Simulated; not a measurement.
**RbBr: band edges against volume**

Wanted: the band edges of RbBr over a range of volumes.

Main program and level: unnamed code; DFT LDA, scalar-relativistic, plane waves, PAW.

The database entry behind the starting cell differs from later determinations by our own check (about 0.5 % short), so it need not match the best structure at ambient conditions.

## (1) The structure

Symmetry: Fm-3m, No. 225, cubic system. Conventional cell: a = 6.854 Å, b = 6.854 Å, c = 6.854 Å, α = 90.00°, β = 90.00°, γ = 90.00°. Nearest to Rb lie 6 Br at 3.43 Å. Br has 6 Rb at 3.43 Å nearest. Farther neighbours and most contacts between anions are not listed.

Structure file:

```cif
data_structure
_symmetry_space_group_name_H-M 'P 1'
_symmetry_Int_Tables_number 1
_cell_length_a 4.8465
_cell_length_b 4.8465
_cell_length_c 4.8465
_cell_angle_alpha 60.000
_cell_angle_beta 60.000
_cell_angle_gamma 60.000
_cell_volume 80.50
loop_
_atom_site_label
_atom_site_type_symbol
_atom_site_fract_x
_atom_site_fract_y
_atom_site_fract_z
_atom_site_occupancy
Rb1 Rb 0.00000 0.00000 0.00000 1
Br2 Br 0.50000 0.50000 0.50000 1
```

## (2) The cell as tabulated

The cell keeps its given size, so that the results do not carry the functional's error in volume. Symmetry or small forces leave the ions in place.

input.yaml reads:

```yaml
crystal:
  lattice:
    - [0.0, 3.427, 3.427]
    - [3.427, 0.0, 3.427]
    - [3.427, 3.427, 0.0]
  atoms:
    - { symbol: Rb, position: [0.0, 0.0, 0.0] }
    - { symbol: Br, position: [0.5, 0.5, 0.5] }
kpoints:
  mp_grid: { grid: [6, 6, 6] }
hamiltonian:
  xc: lda
scf:
  occupations: { method: gaussian, width: 0.02 }
output:
  forces: true
  stress: true
  eigenvalues: true
  populations: true
  write_density: true
  write_potential: true
  elf: true
  volumetric_format: npy
```

Run with:

```sh
> dft run input.yaml --threads 4 --pin off --max-ram 8192MiB --backend cpu --events-out ev --progress --plain --runs-dir out
```

Numbers of over 12 decimals in the logs are rounded to 6 here.

What it wrote:

```text
Engine: dft, x86_64-unknown-linux-gnu
Pseudopotentials: kind: paw
Pseudopotential: Rb, paw, valence charge 9, recommended cutoff 420 eV (normal), Rb.paw
Pseudopotential: Br, paw, valence charge 7, recommended cutoff 420 eV (normal), Br.paw
Functional definition: SPW92
  exchange = slater_x
  correlation = pw_c
Crystal: 2 atoms, lattice volume = 80.496 Å³
Basis set: ecut = 420 eV, 1591 PW (Γ)
Bands: 12, of which v1, the nominal top of the filled ones, is band 8 counted from 1 (7 counted from 0)
Symmetry: 48 space group operations
Space group: Fm-3m (ITA 225), of the structure as read, at distance tolerance 4.3e-5 Å
k-points: 16 of 216
Non-local potential: Rb, projectors of the file, l = 0: 3, l = 1: 2, l = 2: 2
Non-local potential: Br, projectors of the file, l = 0: 2, l = 1: 2, l = 2: 2
PAW form: soft (Blöchl's): semilocal exchange-correlation on the pseudo side does not see the compensation charge
PAW frozen core: Rb, regenerated for the run's functional, and the local potential with it (the file was generated under x = pbe(κ = 0.804, μ = 0.219515), c = pbe(β = 0.066725))
PAW frozen core: Br, regenerated for the run's functional, and the local potential with it (the file was generated under x = pbe(κ = 0.804, μ = 0.219515), c = pbe(β = 0.066725))
PAW one-centre angular grid: Rb, 110 points (default); XC on 64 Gauss nodes
PAW one-centre angular grid: Br, 110 points (default); XC on 64 Gauss nodes
Initial density: superposition of atomic densities (neutral atoms: chi_scale 0, normalization atom), corrected by the library's trained network
Initial wavefunctions: pseudopotential atomic-orbital guess
Functional: x = slater, c = lda
SCF iter   1: F=—  HF=-5868.102116 eV  |F-HF|=—  |Δ(HF+E_count)|=         —  Δρ=3.98e-3  dr2=8.93e-3  ethr=1.77e-3  ⟨swp⟩=7.8  Hψ=1379  notcnv=0
preconditioner: auto → none  [insulator: Δε(μ)=3.902 eV  Ē_g=13.044 eV  σ=0.020 eV  W_gap=1.00  n_scr=14 (ndim 8)  ℏωp=15.5 eV  f_vac=0.082  D(μ)=0.00/eV (n_scr^D=0)  ε∞_Penn≈2.4]
SCF iter   2: F=—  HF=-5868.100442 eV  |F-HF|=—  |Δ(HF+E_count)|=   1.67e-3  Δρ=1.94e-3  dr2=1.55e-3  ethr=5.58e-5  ⟨swp⟩=2.8  Hψ=412  notcnv=0
SCF iter   3: F=—  HF=-5868.100196 eV  |F-HF|=—  |Δ(HF+E_count)|=   2.46e-4  Δρ=3.65e-4  dr2=1.74e-4  ethr=9.68e-6  ⟨swp⟩=2.2  Hψ=305  notcnv=0
SCF iter   4: F=—  HF=-5868.100146 eV  |F-HF|=—  |Δ(HF+E_count)|=   4.98e-5  Δρ=3.51e-5  dr2=6.51e-7  ethr=1.08e-6  ⟨swp⟩=2.1  Hψ=242  notcnv=0
SCF iter   5: F=—  HF=-5868.100143 eV  |F-HF|=—  |Δ(HF+E_count)|=   2.55e-6  Δρ=1.06e-5  dr2=2.49e-8  ethr=4.07e-9  ⟨swp⟩=2.1  Hψ=321  notcnv=0
SCF iter   6: F=-5868.100143 eV  HF=-5868.100143 eV  |F-HF|=4.51e-10  |Δ(HF+E_count)|=   2.44e-9  Δρ=9.72e-7  dr2=6.33e-10  ethr=1.56e-10  ⟨swp⟩=6.9  Hψ=1222  notcnv=0
SCF 1 converged in 6 iterations: F = -5868.100143 eV  dr2 = 6.33e-10
  greatest PAW one-centre occupation: 0.973 electrons in one spin orbital (limit 2), on the Rb atom at site 0 (counted from 0), in its partial waves of l = 0
SCF converged after 6 iterations
Free energy (F): -5868.100143 eV
Harris-Foulkes:  -5868.100143 eV  (|F-HF|=4.51e-10)
Internal energy: -5868.100143 eV  (E = F + TS)
E sigma→0 (E₀):  -5868.100143 eV
Fermi energy:    2.902536 eV
--- Per-component energies (eV) ---
  E_band       = -111.614380
  E_kinetic    = 327.390303
  E_local      = -805.015999  (includes V_loc(G=0)·N_el)
  E_nonlocal   = 249.048349
  E_hartree    = 205.482487
  E_xc         = -390.908236
  E_vxc        = -242.029947  (∫ρ·V_xc dr)
  E_paw        = -4684.235367  (= ΣΔE_a)
  E_vpaw       = -51.971583  (= ΣTr[D̂ρ^β])
  E_aug_tail   = -0.000001  (compensation charges beyond the density's cutoff)
  E_ewald      = -770.339449
  E_core_change = 0.477770  (= ΣΔE_core)
  E_smearing   = -0.000000  (= −TS)
  E_closure    = 0.000000  (closes the sum)
  Σ components = -5868.100143   (vs F -5868.100143, Δ=0.00e0)
--- Forces (eV/Å), atoms counted from 1 ---
  atom   1  Rb     0.00000000    -0.00000000     0.00000000
  atom   2  Br     0.00000000     0.00000000    -0.00000000
  max |Σ_I F_I| component: 9.47e-30 eV/Å
--- Stress (GPa, compression-positive) ---
       -1.229577       0.000000      -0.000000
       -0.000000      -1.229577      -0.000000
       -0.000000       0.000000      -1.229577
  P = ⅓ Tr σ = -1.2296 GPa (-12.296 kbar)
--- Band table (eV; the first three rows and the last of 16) ---
  k-point 0: bands = [... 4 lower, -7.4939, 0.9277, 0.9277, 0.9277, 4.8773, 7.9691, 7.9691, 7.9691]
  k-point 1: bands = [... 4 lower, -7.4840, 0.5949, 0.8281, 0.8281, 5.5433, 7.8069, 8.2999, 8.2999]
  k-point 2: bands = [... 4 lower, -7.4644, 0.0837, 0.6427, 0.6427, 6.8150, 7.9354, 9.2207, 9.2207]
  k-point 15: bands = [... 4 lower, -7.5017, 0.4875, 0.4917, 0.6497, 6.9434, 8.4790, 8.6037, 9.6358]
--- Löwdin populations: 2 sites ---
  site symbol       q [e]
     0     Rb      8.2882
     1     Br      7.6511
  spilling = 0.003797 (of n_electrons = 16.000000)
```

Wall time 0.42 s (4 threads of Intel Xeon Platinum 8488C (Sapphire Rapids), shared host); peak memory 0.4 GiB.

Reading the cycles: dr2 is the Hartree energy of the density residual (eV), the measure of convergence; HF is the Harris–Foulkes estimate of the energy, which meets the free energy F at convergence.

Numbers from this step:

```yaml
free_energy: -5868.1001 eV
pressure: -1.230 GPa
energy_per_atom: -2934.0501 eV
volume_per_atom: 40.25 Å³/atom
vbm_k: 0, 0, 0
cbm_k: 0, 0, 0
gap_on_the_ground_state_mesh: 3.950 eV
direct_gap_on_the_ground_state_mesh: 3.950 eV
```

ELF in the ac plane of the conventional cell at fractional y = 0.000, with atoms of Rb and Br within 0.2 Å of it. It is the smooth field of the valence electrons, not physical close to the nuclei.

Ten even steps from '0' (0.01) to '9' (0.86), each cell a mean:
```
4895049951289612895
9984038997899611799
8851026899998400378
3210013567764200012
1100000111110000011
6653000022210002466
9986201588863004899
8998304999996116998
1598305984698217982
0499316971498217971
4898305997898216995
9997203799995015899
9875100356541003689
4321000001000001234
0000001233332000000
6420015789886300145
9972027999998501589
7994038984599612898
1796049940189613894
```
Columns run along a (6.9 Å), rows up along c (6.9 Å), edges of the conventional cell, whose origin can differ from the input's. Atoms in or near the plane, at fractional coordinates: Rb at (0.00, 0.00), Rb at (0.50, 0.50), Br at (0.50, 0.00), Br at (0.00, 0.50).

Valence density in the ac plane of the conventional cell at fractional y = 0.000, with atoms of Rb and Br within 0.2 Å of it. It is the smooth field of the valence electrons, not physical close to the nuclei.

Values in e/Å³, 10 rows by 16 columns, each cell a mean:
```
1.8 1.5 0.5 0.1 0.1 0.3 0.8 1.0 0.8 1.0 0.5 0.1 0.1 0.3 1.1 1.8
0.5 0.3 0.1 0.0 0.0 0.1 0.2 0.4 0.5 0.3 0.1 0.1 0.0 0.1 0.2 0.4
0.1 0.1 0.0 0.0 0.0 0.0 0.1 0.1 0.1 0.1 0.0 0.0 0.0 0.0 0.1 0.1
0.7 0.5 0.2 0.1 0.0 0.1 0.3 0.7 0.8 0.5 0.1 0.0 0.0 0.1 0.4 0.6
0.6 1.0 0.6 0.2 0.1 0.3 1.3 1.9 1.7 1.7 0.6 0.1 0.1 0.4 0.9 0.8
0.8 1.0 0.5 0.1 0.1 0.3 1.1 1.8 1.8 1.5 0.5 0.1 0.1 0.3 0.8 1.0
0.5 0.3 0.1 0.1 0.0 0.1 0.2 0.4 0.5 0.3 0.1 0.0 0.0 0.1 0.2 0.4
0.1 0.1 0.0 0.0 0.0 0.0 0.1 0.1 0.1 0.1 0.0 0.0 0.0 0.0 0.1 0.1
0.8 0.5 0.1 0.0 0.0 0.1 0.4 0.6 0.7 0.5 0.2 0.1 0.0 0.1 0.3 0.7
1.7 1.7 0.6 0.1 0.1 0.4 0.9 0.8 0.6 1.0 0.6 0.2 0.1 0.3 1.3 1.9
```
Columns run along a (6.9 Å), rows up along c (6.9 Å), edges of the conventional cell, whose origin can differ from the input's. Atoms in or near the plane, at fractional coordinates: Rb at (0.00, 0.00), Rb at (0.50, 0.50), Br at (0.50, 0.00), Br at (0.00, 0.50).

Electrostatic potential energy in the ac plane of the conventional cell at fractional y = 0.000, with atoms of Rb and Br within 0.2 Å of it. With pseudopotentials it is smooth inside the atoms' cores, unlike the true potential.

Ten even steps from '0' (-93 eV) to '9' (7 eV), each cell a mean:
```
0179999731259999840
3689999864589999974
8899999998899999998
9999999999999999999
9999999999999999999
9999999999999999999
8999999988899999999
4699999863479999985
1379999710048999852
1279999600038999841
2489999730168999963
6899999976789999987
9999999999999999999
9999999999999999999
9999999999999999999
9999999999999999999
6899999987799999987
1489999842369999861
0169999621148999830
```
Columns run along a (6.9 Å; values clipped at the 3rd and 97th percentile), rows up along c (6.9 Å), edges of the conventional cell, whose origin can differ from the input's. Atoms in or near the plane, at fractional coordinates: Rb at (0.00, 0.00), Rb at (0.50, 0.50), Br at (0.50, 0.00), Br at (0.00, 0.50).

## (3) Another volume, V/V0 1.06

The next volume of the series.

The cell differs from the one that the last finished run ended in (a 4.847 → 4.942 Å, b 4.847 → 4.942 Å, c 4.847 → 4.942 Å).

input.yaml, the sections that differ from step 2:

```yaml
crystal:
  lattice:
    - [0.0, 3.4942131424, 3.4942131424]
    - [3.4942131424, 0.0, 3.4942131424]
    - [3.4942131424, 3.4942131424, 0.0]
  atoms:
    - { symbol: Rb, position: [0.0, 0.0, 0.0] }
    - { symbol: Br, position: [0.5, 0.5, 0.5] }
output:
  forces: true
  stress: true
  eigenvalues: true
  write_density: true
  write_potential: true
  elf: true
  volumetric_format: npy
# kpoints, hamiltonian, scf: as in step 2
```

What it wrote:

```text
[...]
Crystal: 2 atoms, lattice volume = 85.325 Å³
Basis set: ecut = 420 eV, 1687 PW (Γ)
Bands: 12, of which v1, the nominal top of the filled ones, is band 8 counted from 1 (7 counted from 0)
Symmetry: 48 space group operations
[...]
k-points: 16 of 216
[...]
SCF iter   1: F=—  HF=-5868.055829 eV  |F-HF|=—  |Δ(HF+E_count)|=         —  Δρ=3.86e-3  dr2=8.61e-3  ethr=1.77e-3  ⟨swp⟩=7.8  Hψ=1371  notcnv=0
[...]
SCF iter   6: F=-5868.053824 eV  HF=-5868.053824 eV  |F-HF|=7.18e-9  |Δ(HF+E_count)|=   2.77e-8  Δρ=2.72e-6  dr2=9.74e-9  ethr=6.23e-10  ⟨swp⟩=7.1  Hψ=1282  notcnv=0
SCF 1 converged in 6 iterations: F = -5868.053824 eV  dr2 = 9.74e-9
[...]
SCF converged after 6 iterations
Free energy (F): -5868.053824 eV
[...]
Internal energy: -5868.053824 eV  (E = F + TS)
E sigma→0 (E₀):  -5868.053824 eV
Fermi energy:    2.458150 eV
[...]
--- Stress (GPa, compression-positive) ---
       -1.803837      -0.000000       0.000000
        0.000000      -1.803837       0.000000
       -0.000000       0.000000      -1.803837
  P = ⅓ Tr σ = -1.8038 GPa (-18.038 kbar)
--- Band table (eV; the first three rows and the last of 16) ---
  k-point 0: bands = [... 4 lower, -7.9886, 0.5501, 0.5501, 0.5501, 4.3661, 7.5727, 7.5727, 7.5727]
  k-point 1: bands = [... 4 lower, -7.9821, 0.2504, 0.4647, 0.4647, 4.9917, 7.4026, 7.8848, 7.8848]
  k-point 2: bands = [... 4 lower, -7.9694, -0.2135, 0.3044, 0.3044, 6.2367, 7.4534, 8.7507, 8.7507]
  k-point 15: bands = [... 4 lower, -7.9967, 0.1268, 0.1588, 0.2836, 6.5669, 7.8527, 8.0815, 9.0202]
```

Wall time 0.5 s (4 threads); peak memory 0.4 GiB.

Numbers from this step:

```
free energy                         : -5868.0538 eV
pressure                            : -1.804 GPa
energy per atom                     : -2934.0269 eV
volume per atom                     : 42.66 Å³/atom
gap on the ground-state mesh        : 3.816 eV
direct gap on the ground-state mesh : 3.816 eV
```

Electrostatic potential energy in the ac plane of the conventional cell at fractional y = 0.000, with atoms of Rb and Br within 0.2 Å of it. With pseudopotentials it is smooth inside the atoms' cores, unlike the true potential.

Ten even steps from '0' (-91 eV) to '9' (7 eV), each cell a mean:
```
0279999731259999840
3689999964589999974
8899999998999999998
9999999999999999999
9999999999999999999
9999999999999999999
8999999988899999999
4699999863579999985
1379999710058999952
1279999600038999841
2489999730168999963
7899999976789999997
9999999999999999999
9999999999999999999
9999999999999999999
9999999999999999999
7899999987799999987
1489999842369999862
0179999721148999830
```
Columns run along a (7.0 Å; values clipped at the 3rd and 97th percentile), rows up along c (7.0 Å), edges of the conventional cell, whose origin can differ from the input's. Atoms in or near the plane, at fractional coordinates: Rb at (0.00, 0.00), Rb at (0.50, 0.50), Br at (0.50, 0.00), Br at (0.00, 0.50).

Valence density in the ac plane of the conventional cell at fractional y = 0.000, with atoms of Rb and Br within 0.2 Å of it. It is the smooth field of the valence electrons, not physical close to the nuclei.

Values in e/Å³, 10 rows by 16 columns, each cell a mean:
```
1.8 1.4 0.4 0.1 0.1 0.3 0.8 1.0 0.9 1.0 0.5 0.1 0.1 0.2 1.0 1.8
0.4 0.2 0.1 0.0 0.0 0.1 0.2 0.4 0.4 0.3 0.1 0.0 0.0 0.0 0.2 0.4
0.1 0.1 0.0 0.0 0.0 0.0 0.1 0.1 0.1 0.1 0.0 0.0 0.0 0.0 0.1 0.1
0.7 0.5 0.2 0.1 0.0 0.1 0.3 0.7 0.8 0.4 0.1 0.0 0.0 0.1 0.3 0.6
0.6 1.0 0.5 0.1 0.1 0.3 1.2 1.9 1.7 1.7 0.5 0.1 0.1 0.3 0.9 0.8
0.9 1.0 0.5 0.1 0.1 0.2 1.0 1.8 1.8 1.4 0.4 0.1 0.1 0.3 0.8 1.0
0.4 0.3 0.1 0.0 0.0 0.0 0.2 0.4 0.4 0.2 0.1 0.0 0.0 0.1 0.2 0.4
0.1 0.1 0.0 0.0 0.0 0.0 0.1 0.1 0.1 0.1 0.0 0.0 0.0 0.0 0.1 0.1
0.8 0.4 0.1 0.0 0.0 0.1 0.3 0.6 0.7 0.5 0.2 0.1 0.0 0.1 0.3 0.7
1.7 1.7 0.5 0.1 0.1 0.3 0.9 0.8 0.6 1.0 0.5 0.1 0.1 0.3 1.2 1.9
```
Columns run along a (7.0 Å), rows up along c (7.0 Å), edges of the conventional cell, whose origin can differ from the input's. Atoms in or near the plane, at fractional coordinates: Rb at (0.00, 0.00), Rb at (0.50, 0.50), Br at (0.50, 0.00), Br at (0.00, 0.50).

ELF in the ac plane of the conventional cell at fractional y = 0.000, with atoms of Rb and Br within 0.2 Å of it. It is the smooth field of the valence electrons, not physical close to the nuclei.

Ten even steps from '0' (0.01) to '9' (0.86), each cell a mean:
```
4895038951389612895
9983038997899611699
8751026899998400368
2200013567764200012
1100000111110000011
6653000012210002466
9986201578863004899
8998303899996116998
1698305984698217983
0498306971498217971
4898305997897116995
9997202799985015899
9875100256531003688
4321000000000001233
0000001233332000000
5420015788886300135
9972027999998500589
7994038984699612798
1795049940189612894
```
Columns run along a (7.0 Å), rows up along c (7.0 Å), edges of the conventional cell, whose origin can differ from the input's. Atoms in or near the plane, at fractional coordinates: Rb at (0.00, 0.00), Rb at (0.50, 0.50), Br at (0.50, 0.00), Br at (0.00, 0.50).

At this level the gap is 3.82 eV on the k-mesh of the self-consistent run, which can miss the band edges.

## (4) Band mesh and path, V/V0 1.06

Transport needs the bands over the whole zone. They are solved at fixed density on 12×12×12 points, with empty bands.

input.yaml, the sections that differ from step 3:

```yaml
kpoints:
  mp_grid: { grid: [6, 6, 6] }
  band_path:
    path:
      - [[0.0, 0.0, 0.0], [0.5, 0.0, 0.5], [0.625, 0.25, 0.625]]
      - [[0.375, 0.375, 0.75], [0.0, 0.0, 0.0], [0.5, 0.5, 0.5], [0.5, 0.25, 0.75], [0.5, 0.0, 0.5]]
    npoints: 8
scf:
  occupations: { method: gaussian, width: 0.01 }
  n_extra_bands: 8
output:
  eigenvalues: true
  boltztrap: { nscf_kmesh: [12, 12, 12] }
checkpoint:
  read: start.run
  write: ck
  compress: false
  write_wavefunctions: false
  write_every: 100000
# crystal, hamiltonian: as in step 3
```

What it wrote:

```text
[...]
Crystal: 2 atoms, lattice volume = 85.325 Å³
Basis set: ecut = 420 eV, 1687 PW (Γ)
Bands: 16, of which v1, the nominal top of the filled ones, is band 8 counted from 1 (7 counted from 0)
Symmetry: 48 space group operations
[...]
k-points: 16 of 216
[...]
Stability of the state it starts from, as read at its close in the unpolarized treatment: not read negative (Ritz values of 1 − χ₀K, real part plus size of imaginary part, from 0.96 to 1.2, by its mixing steps under the symmetry group of the SCF that read it)
[...]
iter 1 solved again at ethr=1.56e-7 eV; its pass at ethr=3.10e-3 eV (dr2=2.50e-5 eV) is discarded
SCF iter   1: F=—  HF=-5868.053824 eV  |F-HF|=—  |Δ(HF+E_count)|=         —  Δρ=3.01e-6  dr2=1.06e-8  ethr=1.56e-7  ⟨swp⟩=3.5  Hψ=2543  notcnv=0
eigensolver tolerance schedule: the retry pair's looser diagonalisation over-reported the residual by 2359.16 of it (diagonalisation noise at 0.14 of the residual, at the tolerance the schedule requests for it); recorded, not acted on — ethr = c·dr2/N_el stays at c = 1.0e-1
[...]
SCF iter   2: F=-5868.053824 eV  HF=-5868.053824 eV  |F-HF|=2.03e-10  |Δ(HF+E_count)|=   4.16e-8  Δρ=7.81e-7  dr2=4.76e-10  ethr=6.62e-11  ⟨swp⟩=5.9  Hψ=1073  notcnv=0
SCF 1 converged in 2 iterations: F = -5868.053824 eV  dr2 = 4.76e-10
[...]
NSCF: frozen V_eff on 50 k-points
[...]
SCF converged after 2 iterations
Free energy (F): -5868.053824 eV
[...]
Internal energy: -5868.053824 eV  (E = F + TS)
E sigma→0 (E₀):  -5868.053824 eV
Fermi energy:    2.458045 eV
[...]
--- Band table (eV; the first three rows and the last of 16) ---
  k-point 0: bands = [... 4 lower, -7.9885, 0.5500, 0.5500, 0.5500, 4.3661, 7.5727, 7.5727, 7.5727, ... 4 higher]
  k-point 1: bands = [... 4 lower, -7.9820, 0.2503, 0.4646, 0.4646, 4.9916, 7.4026, 7.8848, 7.8848, ... 4 higher]
  k-point 2: bands = [... 4 lower, -7.9693, -0.2135, 0.3043, 0.3043, 6.2367, 7.4534, 8.7507, 8.7507, ... 4 higher]
  k-point 15: bands = [... 4 lower, -7.9967, 0.1267, 0.1587, 0.2835, 6.5669, 7.8527, 8.0815, 9.0202, ... 4 higher]
```

Elapsed: 1.1 s, on 4 threads; peak memory 0.38 GiB; 3.5 s of CPU time.

The electronic bands at the labelled points (eV, zero at the Fermi level of the run; v1 is the highest filled band, c1 the lowest empty one):

```csv
point,v3,v2,v1,c1,c2,c3,c4
Γ,-1.91,-1.91,-1.91,1.91,5.12,5.12,5.12
halfway,-2.49,-2.01,-2.01,3.25,4.08,6.46,6.50
X,-2.39,-2.07,-2.07,3.46,4.67,6.62,7.05
halfway,-2.37,-2.17,-2.10,3.65,4.92,6.32,6.92
U,-2.39,-2.33,-2.16,4.13,5.62,5.76,6.49
jump to K,-2.39,-2.33,-2.16,4.13,5.62,5.76,6.49
halfway,-2.56,-2.16,-2.06,3.55,4.75,5.86,6.53
Γ,-1.91,-1.91,-1.91,1.91,5.12,5.12,5.12
halfway,-2.46,-2.08,-2.08,3.15,4.91,5.80,5.80
L,-2.86,-2.23,-2.23,4.41,5.29,7.19,7.19
halfway,-2.65,-2.25,-2.21,4.62,5.08,6.42,6.64
W,-2.37,-2.26,-2.26,4.82,4.82,5.81,6.21
halfway,-2.36,-2.23,-2.13,3.83,5.12,6.00,6.77
X,-2.39,-2.07,-2.07,3.46,4.67,6.62,7.05
```

The electronic bands as a text plot (rows in eV, shown from -2.9 to 6.0 only):

```
    5.8 |+   +           ++     +++   ++    +           ++++ +
    5.5 |  ++            +++     ++++    +++     +++        +
    5.1 |++            ++   ++       +++++++ ++++   ++++   + ++
    4.7 |  ++        ++       +++++++       +        ++++++    ++
    4.4 |    +     ++      +++                  +++++      ++
    4.0 |     +++++      ++   ++               +             +
    3.6 |       +++++++++       +            ++               +++
    3.2 |     ++                            +
    2.9 |    +                   ++
    2.5 |  ++                      ++      +
    2.1 | +                          +  +++
    1.8 |+                            ++
    1.4 |
    1.0 |
    0.7 |
    0.3 |
   -0.1 |
   -0.5 |
   -0.8 |
   -1.2 |
   -1.6 |
   -1.9 |****************       *************                 ***
   -2.3 |  *****  *******************      **********************
   -2.7 |       **         ******            ***********
         Γ           X  U|K            Γ         L        W     X
```

The path shows a direct gap of 3.82 eV (valence top at Γ, conduction bottom at Γ).

[end of part 1 of 3]

[Launcher and loader lines and one remark on files are left out of these logs.]

[Logs are printed without paths, hosts, clocks, repeated set-up lines and the standing remarks that a program may print on its own settings, such as how far it seeks lower states.]

[Hosts, paths, dates, database ids (printed as entryN), source tags and the programs' standing remarks are cut or masked in the printed files.]
